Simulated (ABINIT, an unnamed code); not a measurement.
# CuCl (R3m): one start, several treatments of the self-energy

Aim: compare treatments of exchange, screening and correlation for the gap of CuCl (R3m).

Method: LDA and many-body steps on it, plane waves, in ABINIT 10.8.3.

Most raw output is cut from this account.

In doubt: a PseudoDojo file used here is known to give poor structures and forces, which bears on pressures, cells, forces and phonons.

## Step 1: Starting point

It takes space group R3m (No. 160, trigonal). Conventional cell: a = 3.834 Å, b = 3.834 Å, c = 9.206 Å, α = 90.00°, β = 90.00°, γ = 120.00°. Nearest to Cu lie 4 Cl at 2.32 to 2.38 Å. Nearest to Cl lie 4 Cu at 2.32 to 2.38 Å. Farther neighbours and most contacts between anions are not listed.

The cell and positions are those that the Materials Project relaxed with its own functionals (PBE, PBE+U or r2SCAN), kept fixed. This is not the form that CuCl usually takes at ambient conditions.

## Step 2: Empty states on the mesh, 4×4×4 mesh, 109 bands

This step: ABINIT 10.8.3; DFT, LDA, plane waves, norm-conserving pseudopotentials.

The sums over transitions need many empty states on a uniform mesh; this step solves for them.

The input, run.abi:

```
acell 3*1.0 Angstrom
rprim 
  1.917158992637 1.106872260478 3.068559507900
  -1.917158992637 1.106872260478 3.068559507900
  -0.000000000000 -2.213744520957 3.068559507900
ntypat 2
znucl 29 17
natom 2
typat 1 2
xred 
  0.987294000000 0.987294000000 0.987294000000
  0.245706000000 0.245706000000 0.245706000000
pp_dirpath "pseudos"
pseudos "Cu.upf, Cl.upf"
ecut 38
ngkpt 4 4 4
nshiftk 1
shiftk 0 0 0
kptopt 1
chksymbreak 0
irdden 1
istwfk *1
nband 109
prtvol 0
optdriver 6
gwr_task "HDIAGO"
paral_kgb 0
occopt 1
indata_prefix "in"
outdata_prefix "out"
tmpdata_prefix "tmp"
```

The run is started by

```bash
> OMP_NUM_THREADS=1 mpirun -n 4 abinit run.abi > log
```

The job ended after 75 s (4 MPI ranks of Arm Neoverse V1, shared host; peak memory 2.1 GiB).

Numbers from this step:

* gap: 0.3953 eV
* k of the valence top: 0, 0, 0
* k of the conduction bottom: 0, 0, 0
* least direct gap: 0.3953 eV
* k points computed: 13
* lowest point of the top converged band, above the valence top: 89.1996 eV

On this mesh the gap is 0.395 eV.

The density comes from a self-consistent run that is not shown.

## Step 3: Screening, 4×4×4 mesh, 49 bands, screening to 114.3 eV

The RPA dielectric matrix is built and inverted for each q.

This step: RPA screening on LDA, plane waves, norm-conserving pseudopotentials.

Changes to run.abi since step 2:

```diff
@@ -20,10 +20,11 @@
 chksymbreak 0
-irdden 1
 istwfk *1
-nband 109
-prtvol 0
-optdriver 6
-gwr_task "HDIAGO"
-paral_kgb 0
 occopt 1
+irdwfk 1
+optdriver 3
+nband 49
+ecuteps 4.2
+inclvkb 2
+awtr 1
+symchi 1
 indata_prefix "in"
```

Wall time 20 s (4 MPI ranks); peak memory 0.68 GiB; 81 s of CPU time.

This step gave:

* ε∞ with local fields, on this mesh, along the program's q direction: 23.79
* the same without local fields: 24.33
* plasma frequency: 30.29 eV
* plane waves in the screening matrix: 113

Local fields lower ε∞ by 2 %. On a Γ-centred mesh this coarse the value itself is usually too large, while a short band sum pulls it down.

## Step 4: G0W0, Godby-Needs plasmon pole

The self-energy is evaluated for the states that the input lists, and the levels follow from it, in one-shot runs by the linearised quasiparticle equation.

This step: G0W0 on LDA, plane waves, norm-conserving pseudopotentials.

Changes to run.abi since step 3:

```diff
@@ -23,8 +23,15 @@
 irdwfk 1
-optdriver 3
+optdriver 4
 nband 49
+gwcalctyp 0
+ecutsigx 38
+symsigma 1
+nkptgw 1
+kptgw 
+  0.0000000000 0.0000000000 0.0000000000
+bdgw 
+  12 16
 ecuteps 4.2
-inclvkb 2
-awtr 1
-symchi 1
+irdscr 1
+ppmodel 1
 indata_prefix "in"
```

Wall time 3.3 s (4 MPI ranks); peak memory 0.51 GiB; 13 s of CPU time.

Numbers from this step:

```
G0W0 gap on the points computed              : 1.538 eV
starting gap on the mesh                     : 0.3953 eV
k of the valence top                         : 0, 0, 0
k of the conduction bottom                   : 0, 0, 0
Z at the valence top                         : 0.739
Z at the conduction bottom                   : 0.808
least direct G0W0 gap on the computed points : 1.538 eV
```

The gap on the mesh goes from 0.40 eV to 1.54 eV, a correction of +1.14 eV.

## Step 5: G0W0, Engel-Farid plasmon pole

Changes to run.abi since step 4:

```diff
@@ -35,3 +35,3 @@
 irdscr 1
-ppmodel 1
+ppmodel 4
 indata_prefix "in"
```

Elapsed: 3 s, on 4 MPI ranks; peak memory 0.26 GiB; 12 s of CPU time.

This step gave:

```yaml
g0w0_gap_on_the_points_computed: 1.381 eV
starting_gap_on_the_mesh: 0.3953 eV
k_of_the_valence_top: 0, 0, 0
k_of_the_conduction_bottom: 0, 0, 0
z_at_the_valence_top: 0.766
z_at_the_conduction_bottom: 0.824
least_direct_g0w0_gap_on_the_computed_points: 1.381 eV
```

Against G0W0 in ABINIT (4×4×4 mesh, 49 bands, screening to 114.3 eV, Godby-Needs plasmon pole), the gap moves by −0.157 eV.

## Step 6: G0W0, von der Linden-Horsch plasmon pole

Changes to run.abi since step 5:

```diff
@@ -35,3 +35,3 @@
 irdscr 1
-ppmodel 4
+ppmodel 3
 indata_prefix "in"
```

Elapsed: 3 s, on 4 MPI ranks; peak memory 0.25 GiB.

This step gave:

| Item | Value |
| --- | --- |
| G0W0 gap on the points computed | 1.254 eV |
| starting gap on the mesh | 0.3953 eV |
| k of the valence top | 0, 0, 0 |
| k of the conduction bottom | 0, 0, 0 |
| least direct G0W0 gap on the computed points | 1.254 eV |

Against G0W0 in ABINIT (4×4×4 mesh, 49 bands, screening to 114.3 eV, Godby-Needs plasmon pole), the gap moves by −0.284 eV.

## Step 7: One-shot Hartree-Fock

This step: one-shot Hartree-Fock on LDA, plane waves, norm-conserving pseudopotentials.

Changes to run.abi since step 6:

```diff
@@ -24,4 +24,4 @@
 optdriver 4
-nband 49
-gwcalctyp 0
+nband 17
+gwcalctyp 5
 ecutsigx 38
@@ -33,5 +33,4 @@
   12 16
-ecuteps 4.2
-irdscr 1
-ppmodel 3
+ixc_sigma 40
+fftgw 31
 indata_prefix "in"
```

The job ended after 2.7 s (4 MPI ranks; peak memory 0.15 GiB; 11 s of CPU time).

Numbers from this step:

```yaml
quasiparticle_gap_on_the_points_computed: 12.01 eV
starting_gap_on_the_mesh: 0.3953 eV
k_of_the_valence_top: 0, 0, 0
k_of_the_conduction_bottom: 0, 0, 0
least_direct_quasiparticle_gap_on_the_computed_points: 12.01 eV
```

Against G0W0 in ABINIT (4×4×4 mesh, 49 bands, screening to 114.3 eV, Godby-Needs plasmon pole), the gap moves by +10.471 eV.

## Step 8: Side by side

Times are wall times on 4 MPI ranks of Arm Neoverse V1, shared host, good to a factor of about two. A run's time includes the screening step that it read.

| run | mesh | bands | screening cutoff (eV) | DFT gap (eV) | gap on the mesh (eV) | direct (eV) | ε∞ used | time |
| --- | --- | --- | --- | --- | --- | --- | --- | --- |
| G0W0, Godby-Needs plasmon pole | 4×4×4 | 49 | 114.3 | 0.395 | 1.538 | 1.538 | 23.79 | 24 s |
| G0W0, Engel-Farid plasmon pole | 4×4×4 | 49 | 114.3 | 0.395 | 1.381 | 1.381 | 23.79 | 23 s |
| G0W0, von der Linden-Horsch plasmon pole | 4×4×4 | 49 | 114.3 | 0.395 | 1.254 | 1.254 | 23.79 | 23 s |
| one-shot Hartree-Fock | 4×4×4 | - | - | 0.395 | 12.009 | 12.009 | - | 2.7 s |

## Step 9: What came out

```
G0W0, Godby-Needs plasmon pole           : 1.538 eV
G0W0, Engel-Farid plasmon pole           : 1.381 eV
G0W0, von der Linden-Horsch plasmon pole : 1.254 eV
one-shot Hartree-Fock                    : 12.009 eV
known limits                             : not at the basis limit; d shell near the gap, gap tends to lie low; coarse k mesh
```

**Reading.** G0W0, Engel-Farid plasmon pole: −0.157 eV against G0W0, Godby-Needs plasmon pole. G0W0, von der Linden-Horsch plasmon pole: −0.284 eV against G0W0, Godby-Needs plasmon pole. One-shot Hartree-Fock: +10.471 eV against G0W0, Godby-Needs plasmon pole. Bare exchange alone opens the gap to 12.01 eV; against G0W0, correlation takes back 10.47 eV. Bands and cutoff are finite, so the gap is not at the basis limit. The miss can reach some tenths of an eV and take either sign; the mesh is an error of its own. In the G0W0 runs levels were corrected at 1 k point alone, so a gap called «on the mesh» is the least over those, and an edge elsewhere would be missed. The 4×4×4 mesh is coarse for this cell, which bears on the long-range parts of exchange and screening. A d shell, filled or nearly so, lies near the gap. One-shot GW converges very slowly in bands there, not always from below, and on a semilocal start the gap tends to come out low; starts rich in exact exchange can overshoot instead.

[Paths, hosts, dates, memory and timing lines, banners, echoed tables and standing remarks are left out of the program output.]

[Logs are printed without paths, hosts, clocks, repeated set-up lines and the standing remarks that a program may print on its own settings, such as how far it seeks lower states.]

[Runs of the session that timed out or met a known fault of the program may be left out.]

[Hosts, paths, dates, database ids (printed as entryN), source tags and the programs' standing remarks are cut or masked in the printed files.]

[G0W0 gaps are taken among the corrected bands and points alone; a level outside them can change the order at an edge.]

[Where the unnamed code stands beside ABINIT at settings called matched, ABINIT's density can come from a denser mesh and the files from another edition; pairs whose starting gaps differed by over 0.03 eV were left out, so agreement reads better than it is.]
